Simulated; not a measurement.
**CdS (P6_3mc): Cd_i (6-fold void), q = +2**

Wanted: the geometry of Cd_i (6-fold void) at charge +2 in CdS (P6_3mc), and the states that it brings. We take a cell of 72 host atoms with 1 Cd put in.

Calculated with an electronic-structure code; plane-wave PAW DFT, r2SCAN; relaxation and single points of a defect supercell at fixed charge in a uniform background.

### Step 1. The structure

The cell holds 73 atoms: 37 Cd and 36 S. Its edges and angles: a = 12.492 Å, b = 12.492 Å, c = 13.535 Å, α = 90.0°, β = 90.0°, γ = 120.0°. It derives from CdS (space group P6_3mc). Nearest the centre at fractional (0.667, 0.667, 0.094): Cd73 at 0.00 Å, Cd66 at 2.72 Å, S68 at 2.72 Å, S60 at 2.72 Å, Cd58 at 2.72 Å, S36 at 2.72 Å, Cd34 at 2.72 Å, Cd65 at 3.20 Å. The cell carries charge +2.

As a file:

```xyz
73
Lattice="12.4917 0.0000 0.0000 -6.2458 10.8181 0.0000 0.0000 0.0000 13.5350" Properties=species:S:1:pos:R:3 pbc="T T T"
Cd    2.0819    1.2020    3.3845
Cd    0.0000    2.4040    0.0007
S     2.0819    1.2020    5.9344
S     0.0000    2.4040    2.5506
Cd    2.0819    1.2020   10.1520
Cd    0.0000    2.4040    6.7682
S     2.0819    1.2020   12.7019
S     0.0000    2.4040    9.3181
Cd    0.0000    4.8080    3.3845
Cd   -2.0819    6.0101    0.0007
S     0.0000    4.8080    5.9344
S    -2.0819    6.0101    2.5506
Cd    0.0000    4.8080   10.1520
Cd   -2.0819    6.0101    6.7682
S     0.0000    4.8080   12.7019
S    -2.0819    6.0101    9.3181
Cd   -2.0819    8.4141    3.3845
Cd   -4.1639    9.6161    0.0007
S    -2.0819    8.4141    5.9344
S    -4.1639    9.6161    2.5506
Cd   -2.0819    8.4141   10.1520
Cd   -4.1639    9.6161    6.7682
S    -2.0819    8.4141   12.7019
S    -4.1639    9.6161    9.3181
Cd    6.2458    1.2020    3.3845
Cd    4.1639    2.4040    0.0007
S     6.2458    1.2020    5.9344
S     4.1639    2.4040    2.5506
Cd    6.2458    1.2020   10.1520
Cd    4.1639    2.4040    6.7682
S     6.2458    1.2020   12.7019
S     4.1639    2.4040    9.3181
Cd    4.1639    4.8080    3.3845
Cd    2.0819    6.0101    0.0007
S     4.1639    4.8080    5.9344
S     2.0819    6.0101    2.5506
Cd    4.1639    4.8080   10.1520
Cd    2.0819    6.0101    6.7682
S     4.1639    4.8080   12.7019
S     2.0819    6.0101    9.3181
Cd    2.0819    8.4141    3.3845
Cd    0.0000    9.6161    0.0007
S     2.0819    8.4141    5.9344
S     0.0000    9.6161    2.5506
Cd    2.0819    8.4141   10.1520
Cd    0.0000    9.6161    6.7682
S     2.0819    8.4141   12.7019
S     0.0000    9.6161    9.3181
Cd   10.4097    1.2020    3.3845
Cd    8.3278    2.4040    0.0007
S    10.4097    1.2020    5.9344
S     8.3278    2.4040    2.5506
Cd   10.4097    1.2020   10.1520
Cd    8.3278    2.4040    6.7682
S    10.4097    1.2020   12.7019
S     8.3278    2.4040    9.3181
Cd    8.3278    4.8080    3.3845
Cd    6.2458    6.0101    0.0007
S     8.3278    4.8080    5.9344
S     6.2458    6.0101    2.5506
Cd    8.3278    4.8080   10.1520
Cd    6.2458    6.0101    6.7682
S     8.3278    4.8080   12.7019
S     6.2458    6.0101    9.3181
Cd    6.2458    8.4141    3.3845
Cd    4.1639    9.6161    0.0007
S     6.2458    8.4141    5.9344
S     4.1639    9.6161    2.5506
Cd    6.2458    8.4141   10.1520
Cd    4.1639    9.6161    6.7682
S     6.2458    8.4141   12.7019
S     4.1639    9.6161    9.3181
Cd    4.1639    7.2121    1.2757
```

Known beforehand: the electronic dielectric constant, (6.29, 6.29, 6.38), and the static one, (9.82, 9.82, 10.49), computed on the host (DFPT, PBEsol, on the r2SCAN cell), and a cell off the functional's own equilibrium shifts the ionic part.

The cell's shortest repeat is 12.5 Å.

### Step 2. Relaxation, r2SCAN

Random displacements of about 0.05 Å break the site symmetry at the start, so that the relaxation can reach a distorted minimum if there is one. Forces are taken at one point at (¼, ¼, ¼). The cell holds 2 electrons fewer than the neutral one, with a uniform background that keeps it neutral on the whole.

qp2.relax/input.yaml

```yaml
crystal:
  lattice:
    - [4.16389211, -3.0e-08, 0.0]
    - [-2.08194603, 3.60603636, 0.0]
    - [0.0, 0.0, 6.76750658]
  atoms:
    - { symbol: Cd, position: [0.66666667, 0.33333333, 0.50010523] }
    - { symbol: Cd, position: [0.33333333, 0.66666667, 0.00010523] }
    - { symbol: S, position: [0.66666667, 0.33333333, 0.87689477] }
    - { symbol: S, position: [0.33333333, 0.66666667, 0.37689477] }
  supercell: [3, 3, 2]
  defects:
    - { interstitial: { symbol: Cd, position: [0.666667, 0.666667, 0.09425] } }
total_charge: 2
basis:
  ecutwfc: 500
  xc_grid: 2
hamiltonian:
  xc: r2scan
  pseudopotentials: { kind: paw, paw: { folder: soft_1 } }
kpoints:
  mp_grid: { grid: [1, 1, 1], shift: [0.25, 0.25, 0.25] }
scf:
  occupations: { method: fixed }
  max_iter: 80
output:
  forces: true
  charged_corrections: { epsilon: [6.29, 6.29, 6.38], static_epsilon: [9.82, 9.82, 10.49] }
relax:
  f_tol: 0.02
  max_steps: 80
  random_displacement: { amplitude: 0.05, seed: 5694 }
checkpoint:
  write: "../qp2.relax.run"
  compress: false
  write_wavefunctions: true
  write_every: 100000
```

The run is started by

```console
$ dft run input.yaml --threads 6 --pin off --max-ram 37683MiB --backend cuda --events-out ev --progress --plain --runs-dir out
```

Numbers of over 12 decimals in the logs are rounded to 6 here.

Log:

```text
[... repeated set-up lines and file paths are left out, and long positions are rounded to six places ...]
Engine: dft, x86_64-unknown-linux-gnu
Pseudopotentials: kind: paw
Pseudopotential: Cd, paw, valence charge 20, recommended cutoff 500 eV (meta_gga), soft_1/Cd.paw
Pseudopotential: S, paw, valence charge 6, recommended cutoff 500 eV (meta_gga), soft_1/S.paw
Functional definition: r2SCAN
  parameter k0 = 0.174
  parameter k1 = 0.065
  parameter a1 = 4.9479
  exchange = r2scan_x(k0 = k0, k1 = k1, a1 = a1)
  correlation = r2scan_c
device memory: the entry about to start is reckoned to put 8.6 GiB on a device that reports 69.3 GiB free
GPU FFT provider: cuFFT
GPU libraries: cuBLAS 13.8.2, cuFFT 12.4.0, cuSOLVER 12.3.4
Crystal: 73 atoms, lattice volume = 1829.072 Å³
Basis set: ecut = 500 eV, 46549 PW (Γ), exchange–correlation on 192×192×200 points (8 copies of the dense FFT grid, shifted against one another)
Bands: 573, of which v1, the nominal top of the filled ones, is band 477 counted from 1 (476 counted from 0)
Symmetry: 1 space group operations
k-points: 1
Non-local potential: Cd, projectors of the file, l = 0: 3, l = 1: 2, l = 2: 2, l = 3: 1
Non-local potential: S, projectors of the file, l = 0: 2, l = 1: 2, l = 2: 1
PAW form: soft (Blöchl's): semilocal exchange-correlation on the pseudo side does not see the compensation charge
PAW frozen core: Cd, regenerated for the run's functional (the file was generated under x = pbe(κ = 0.804, μ = 0.219515), c = pbe(β = 0.066725))
PAW frozen core: S, regenerated for the run's functional (the file was generated under x = pbe(κ = 0.804, μ = 0.219515), c = pbe(β = 0.066725))
PAW one-centre angular grid: Cd, 590 points (default); XC on 160 Gauss nodes
PAW one-centre angular grid: S, 302 points (default); XC on 160 Gauss nodes
Initial density: superposition of atomic densities (chi_scale 0.1, normalization cell, long waves kept (reshape's long-wave potential 0.17 eV rms))
Initial wavefunctions: pseudopotential atomic-orbital guess
GPU buffer pool allocated for 921600 grid points (all kernels)
GPU transforms: local potential and band sums: pruned to the plane-wave sphere, on 96×96×100
Functional: x = r2scan, c = r2scan; τ floored in thin density (d = 2e-4 eV/Å³)
iter 1 solved again at ethr=2.02e-3 eV; its pass at ethr=3.10e-3 eV (dr2=1.93e1 eV) is discarded
SCF iter   1: F=—  HF=-338607.474774 eV  |F-HF|=—  |Δ(HF+E_count)|=         —  Δρ=3.64e-2  dr2=1.92e1  dr2_τ=4.52e-1  ethr=2.02e-3  ⟨swp⟩=1.0  Hψ=2277  notcnv=0  defer=91
preconditioner: auto → Resta (q_TF=auto, 2.448 Å⁻¹)  ε∞=4.2  [insulator: Δε(μ)=1.563 eV  Ē_g=12.412 eV  n_scr=454 (ndim 8)  ℏωp=22.3 eV  f_vac=0.080  ε∞_Penn≈4.2]
SCF iter   2: F=—  HF=-338604.965902 eV  |F-HF|=—  |Δ(HF+E_count)|=    2.51e0  Δρ=1.60e-2  dr2=3.84e0  dr2_τ=4.24e-1  ethr=2.02e-3  ⟨swp⟩=2.0  Hψ=777  notcnv=0  defer=94
SCF iter   3: F=—  HF=-338605.753270 eV  |F-HF|=—  |Δ(HF+E_count)|=   7.87e-1  Δρ=5.95e-3  dr2=6.11e-1  dr2_τ=1.05e-2  ethr=4.02e-4  ⟨swp⟩=4.0  Hψ=968  notcnv=0  defer=94
SCF iter   4: F=—  HF=-338605.867273 eV  |F-HF|=—  |Δ(HF+E_count)|=   1.14e-1  Δρ=1.06e-3  dr2=1.94e-2  dr2_τ=6.98e-4  ethr=6.41e-5  ⟨swp⟩=4.0  Hψ=962  notcnv=0  defer=94
SCF iter   5: F=—  HF=-338605.885986 eV  |F-HF|=—  |Δ(HF+E_count)|=   1.87e-2  Δρ=2.48e-4  dr2=1.61e-3  dr2_τ=7.42e-5  ethr=2.03e-6  ⟨swp⟩=2.0  Hψ=812  notcnv=0  defer=94
SCF iter   6: F=—  HF=-338605.893780 eV  |F-HF|=—  |Δ(HF+E_count)|=   7.79e-3  Δρ=9.45e-5  dr2=1.79e-4  dr2_τ=1.19e-5  ethr=1.68e-7  ⟨swp⟩=2.0  Hψ=1010  notcnv=0  defer=94
SCF iter   7: F=—  HF=-338605.893815 eV  |F-HF|=—  |Δ(HF+E_count)|=   3.54e-5  Δρ=3.58e-5  dr2=1.87e-5  dr2_τ=9.46e-7  ethr=1.88e-8  ⟨swp⟩=2.0  Hψ=959  notcnv=0  defer=94
SCF iter   8: F=-338605.893818 eV  HF=-338605.893818 eV  |F-HF|=3.30e-7  |Δ(HF+E_count)|=   2.60e-6  Δρ=1.01e-5  dr2=1.86e-6  dr2_τ=9.91e-8  ethr=1.05e-9  ⟨swp⟩=4.0  Hψ=1807  notcnv=0
SCF 1 converged in 8 iterations: F = -338605.893818 eV  dr2 = 1.86e-6
  greatest PAW one-centre occupation: 1.002 electrons in one spin orbital (limit 2), on the Cd atom at site 57 (counted from 0), in its partial waves of l = 0
relax step   1: F+E_penalty+E_count = -338605.89381790 eV  Δ(F+E_penalty+E_count) = +0.000e0 eV  max|allowed force component| = 1.783e0 eV/Å  Δτ_max = 0.0000 Å  (8 SCF iters, dr2 threshold 1.00e-5 eV, accepted)
[... the SCF cycles and remarks between the steps are left out from here to the last step ...]
relax step   2: F+E_penalty+E_count = -338607.51960570 eV  Δ(F+E_penalty+E_count) = -1.626e0 eV  max|allowed force component| = 4.053e-1 eV/Å  Δτ_max = 0.1965 Å  (6 SCF iters, dr2 threshold 1.00e-4 eV, accepted)
relax step   3: F+E_penalty+E_count = -338607.77775227 eV  Δ(F+E_penalty+E_count) = -2.581e-1 eV  max|allowed force component| = 1.639e-1 eV/Å  Δτ_max = 0.1271 Å  (7 SCF iters, dr2 threshold 1.03e-5 eV, accepted)
relax step   4: F+E_penalty+E_count = -338607.79732628 eV  Δ(F+E_penalty+E_count) = -1.957e-2 eV  max|allowed force component| = 6.086e-2 eV/Å  Δτ_max = 0.0443 Å  (7 SCF iters, dr2 threshold 1.68e-6 eV, accepted)
relax step   5: F+E_penalty+E_count = -338607.78967050 eV  Δ(F+E_penalty+E_count) = +7.656e-3 eV  max|allowed force component| = 1.456e-1 eV/Å  Δτ_max = 0.1459 Å  (7 SCF iters, dr2 threshold 5.11e-7 eV, rejected (line search))
relax step   6: F+E_penalty+E_count = -338607.80119081 eV  Δ(F+E_penalty+E_count) = -3.865e-3 eV  max|allowed force component| = 3.586e-2 eV/Å  Δτ_max = 0.0729 Å  (8 SCF iters, accepted)
SCF iter   1: F=—  HF=-338607.427803 eV  |F-HF|=—  |Δ(HF+E_count)|=         —  Δρ=1.29e-3  dr2=2.11e-2  dr2_τ=6.53e-1  ethr=1.99e-5  ⟨swp⟩=6.0  Hψ=1449  notcnv=0  defer=94
SCF iter   2: F=—  HF=-338607.773899 eV  |F-HF|=—  |Δ(HF+E_count)|=   3.46e-1  Δρ=5.36e-4  dr2=2.02e-3  dr2_τ=4.90e-4  ethr=2.21e-6  ⟨swp⟩=3.0  Hψ=1410  notcnv=0  defer=94
SCF iter   3: F=—  HF=-338607.785649 eV  |F-HF|=—  |Δ(HF+E_count)|=   1.18e-2  Δρ=2.97e-4  dr2=7.13e-4  dr2_τ=1.14e-4  ethr=2.11e-7  ⟨swp⟩=2.0  Hψ=854  notcnv=0  defer=94
SCF iter   4: F=—  HF=-338607.776888 eV  |F-HF|=—  |Δ(HF+E_count)|=   8.76e-3  Δρ=5.77e-5  dr2=7.62e-5  dr2_τ=1.68e-6  ethr=7.47e-8  ⟨swp⟩=2.0  Hψ=958  notcnv=0  defer=92
SCF iter   5: F=—  HF=-338607.803164 eV  |F-HF|=—  |Δ(HF+E_count)|=   2.63e-2  Δρ=2.38e-5  dr2=1.00e-5  dr2_τ=1.65e-7  ethr=7.98e-9  ⟨swp⟩=2.0  Hψ=959  notcnv=0  defer=91
SCF iter   6: F=—  HF=-338607.803164 eV  |F-HF|=—  |Δ(HF+E_count)|=   2.52e-7  Δρ=1.00e-5  dr2=1.82e-6  dr2_τ=4.29e-8  ethr=1.05e-9  ⟨swp⟩=2.0  Hψ=934  notcnv=0  defer=91
SCF iter   7: F=-338607.803164 eV  HF=-338607.803164 eV  |F-HF|=2.46e-8  |Δ(HF+E_count)|=   3.20e-7  Δρ=1.89e-6  dr2=9.86e-8  dr2_τ=2.94e-9  ethr=1.05e-11  ⟨swp⟩=3.0  Hψ=2264  notcnv=0
SCF 7 converged in 7 iterations: F = -338607.803164 eV  dr2 = 9.86e-8
relax step   7: F+E_penalty+E_count = -338607.80316367 eV  Δ(F+E_penalty+E_count) = -1.973e-3 eV  max|allowed force component| = 1.127e-2 eV/Å  Δτ_max = 0.0354 Å  (7 SCF iters, accepted)
NSCF: frozen V_eff on 1 k-points
the band table was solved once a step of the walk had ended and its energy, with any forces and stress, was formed, with the checks that follow a solve (2781 applications of the Hamiltonian). They found nothing against the state; [...]
iter 1 solved again at ethr=1.03e-11 eV; its pass at ethr=3.10e-3 eV (dr2=9.84e-8 eV) is discarded
SCF iter   1: F=—  HF=-338607.803164 eV  |F-HF|=—  |Δ(HF+E_count)|=         —  Δρ=1.89e-6  dr2=9.85e-8  dr2_τ=2.93e-9  ethr=1.03e-11  ⟨swp⟩=2.0  Hψ=2065  notcnv=0
SCF iter   2: F=-338607.803164 eV  HF=-338607.803164 eV  |F-HF|=1.28e-9  |Δ(HF+E_count)|=   8.56e-9  Δρ=1.11e-6  dr2=3.64e-8  dr2_τ=1.17e-9  ethr=1.03e-11  ⟨swp⟩=3.0  Hψ=1493  notcnv=0
SCF 8 converged in 2 iterations: F = -338607.803164 eV  dr2 = 3.64e-8
NSCF: frozen V_eff on 1 k-points
the band table was solved once a step of the walk had ended and its energy, with any forces and stress, was formed, with the checks that follow a solve (2052 applications of the Hamiltonian). They found nothing against the state; [...]
SCF converged after 2 iterations
Free energy (F): -338607.803164 eV
Harris-Foulkes:  -338607.803164 eV  (|F-HF|=1.28e-9)
Internal energy: -338607.803164 eV  (E = F + TS)
E sigma→0 (E₀):  -338607.803164 eV
Fermi energy:    6.339816 eV
--- Per-component energies (eV) ---
  E_band       = -19841.664782
  E_kinetic    = 20062.837624
  E_local      = -150546.834755  (includes V_loc(G=0)·N_el)
  E_nonlocal   = 5730.476654
  E_hartree    = 68601.885009
  E_xc         = -8497.192071
  E_vxc        = -11186.751237  (∫ρ·V_xc dr)
  E_paw        = -174722.944127  (= ΣΔE_a)
  E_vpaw       = -21804.443321  (= ΣTr[D̂ρ^β])
  E_aug_tail   = 0.000406  (compensation charges beyond the density's cutoff)
  E_vtau       = 699.281320  (kinetic-family band-sum trace: ∫τ·v_τ [+ j·A + Jᵃ·Aᵃ] dr)
  E_ewald      = -99211.184006
  E_core_change = -24.847897  (= ΣΔE_core)
  E_smearing   = -0.000000  (= −TS)
  E_closure    = 0.000000  (closes the sum)
  E_deformation_potential = 25.398491  (in the stress; not in F)
  Σ components = -338607.803164   (vs F -338607.803164, Δ=0.00e0)
--- Forces (eV/Å), atoms counted from 1 ---
  atom   1  Cd     0.00696554    -0.00489829    -0.00111321
  atom   2  Cd    -0.00167578     0.00246269    -0.00113521
  [... 31 atoms left out ...]
  atom  34  Cd    -0.00313919     0.00305403    -0.00007722
  [... 1 atom left out ...]
  atom  36  S     -0.00475221    -0.00271282    -0.00730811
  [... 4 atoms left out ...]
  atom  41  Cd     0.00200914    -0.00287119     0.00086182
  [... 16 atoms left out ...]
  atom  58  Cd     0.00448556    -0.00583242     0.00126097
  [... 1 atom left out ...]
  atom  60  S     -0.00162677     0.00371606    -0.00285335
  [... 4 atoms left out ...]
  atom  65  Cd     0.00177943    -0.00049398    -0.00597333
  atom  66  Cd    -0.00560686     0.00440907     0.00151455
  [... 1 atom left out ...]
  atom  68  S      0.00125031    -0.00193058    -0.00484254
  [... 2 atoms left out ...]
  atom  71  S      0.00703006     0.00494514     0.00068835
  [... 1 atom left out ...]
  atom  73  Cd     0.00602353     0.00376727    -0.00456630
  max |Σ_I F_I| component: 5.76e-3 eV/Å
--- Charged-cell corrections in eV (Makov–Payne, q = +2.000 e, ε = [9.820, 9.820, 10.490]) ---
  F (periodic)     = -338607.803164  (uncorrected; the corrections below are reported, never added to it)
  E_corr1          = +0.667777  (monopole, q²α_M/2ε̄L, of the cell on which ε is isotropic)
  F Makov-Payne    = -338607.135387  (F + E_corr1; no measured alignment; for a localised charge, not one spread in a band: unchecked)
  no potential alignment in this run, which stands beside a crystal: run the host's input off dft write-host-input, and read the two finished runs by dft place-levels (neither reads a slab, a wire or a sheet, whose cell leaves a vacuum)
--- Band table (eV) ---
  k-point 0: bands = ["-98.6196", "-97.9093", "-97.8974", "-97.8966", [... 565 left out ...] "13.9998", "14.0334", "14.0499", "14.0940"]
--- Relaxed structure (7 steps of the walk, 6 accepted, 0 SCFs on fresh bases) ---
  F+E_penalty+E_count = -338607.80316367 eV   max|allowed force component| = 1.127e-2 eV/Å
  atoms:
    - { symbol: Cd, position: [0.223367, 0.109275, 0.253248] }
    - { symbol: Cd, position: [0.112795, 0.219788, 0.001328] }
    [... 31 atoms left out ...]
    - { symbol: Cd, position: [0.420630, 0.545784, -0.011758] }
    [... 1 atom left out ...]
    - { symbol: S, position: [0.452424, 0.559435, 0.184936] }
    [... 4 atoms left out ...]
    - { symbol: Cd, position: [0.550005, 0.783101, 0.259756] }
    [... 16 atoms left out ...]
    - { symbol: Cd, position: [0.788731, 0.543870, -0.011831] }
    [... 1 atom left out ...]
    - { symbol: S, position: [0.774065, 0.558504, 0.185281] }
    [... 4 atoms left out ...]
    - { symbol: Cd, position: [0.899414, 0.782013, 0.259915] }
    - { symbol: Cd, position: [0.786872, 0.911988, -0.011923] }
    [... 1 atom left out ...]
    - { symbol: S, position: [0.773493, 0.880659, 0.184782] }
    [... 2 atoms left out ...]
    - { symbol: S, position: [0.880914, 0.774455, 0.944361] }
    [... 1 atom left out ...]
    - { symbol: Cd, position: [0.666712, 0.665931, 0.090005] }
```

The job ended after 20 s (1 × NVIDIA H100 80GB HBM3 with 6 threads of AMD EPYC 7R13 (Zen 3), shared host; peak memory 3 GiB; 29 s of CPU time).

Step by step:

```tsv
step	energy less that of the first step (eV)	largest force component (eV/Å)
1	0.0000	1.7826
2	-1.6258	0.4053
3	-1.8839	0.1639
4	-1.9035	0.0609
5	-1.8959	0.1456
6	-1.9074	0.0359
7	-1.9093	0.0113
```

Relaxation step 5 was tried and not accepted.

The atoms that moved most (Å, from the sites as typed, ahead of the random displacement, the mean shift of all atoms taken out):

```tsv
atom	dx	dy	dz	length
Cd66	-0.024	0.251	-0.161	0.299
Cd34	-0.229	-0.105	-0.159	0.298
Cd58	0.217	-0.126	-0.160	0.297
Cd33	0.017	-0.122	0.135	0.183
Cd65	0.112	0.046	0.135	0.181
Cd41	-0.096	0.058	0.133	0.174
S55	0.001	0.151	-0.080	0.171
S15	-0.130	-0.077	-0.080	0.170
```

The largest force component ends at 0.0113 eV/Å, within the tolerance of 0.02 eV/Å. The energy fell by 1.91 eV, counted from the randomly displaced start.

Neighbours of Cd73 at the end:

```tsv
atom	distance (Å)
S36	2.650
S68	2.654
S60	2.657
Cd58	2.979
Cd34	2.998
Cd66	2.998
S71	3.042
S39	3.043
S47	3.093
```

[end of part 1 of 2]

[Logs are printed without paths, hosts, clocks, repeated set-up lines and the standing remarks that a program may print on its own settings, such as how far it seeks lower states.]

[Hosts, paths, dates, database ids (printed as entryN), source tags and the programs' standing remarks are cut or masked in the printed files.]

[A defect's name tells the site on which it was built; relaxed atoms can leave that site.]

[For some hosts the program warned that the k-mesh of the response run may be too coarse for force constants and the static dielectric constant; such warnings are not shown here.]
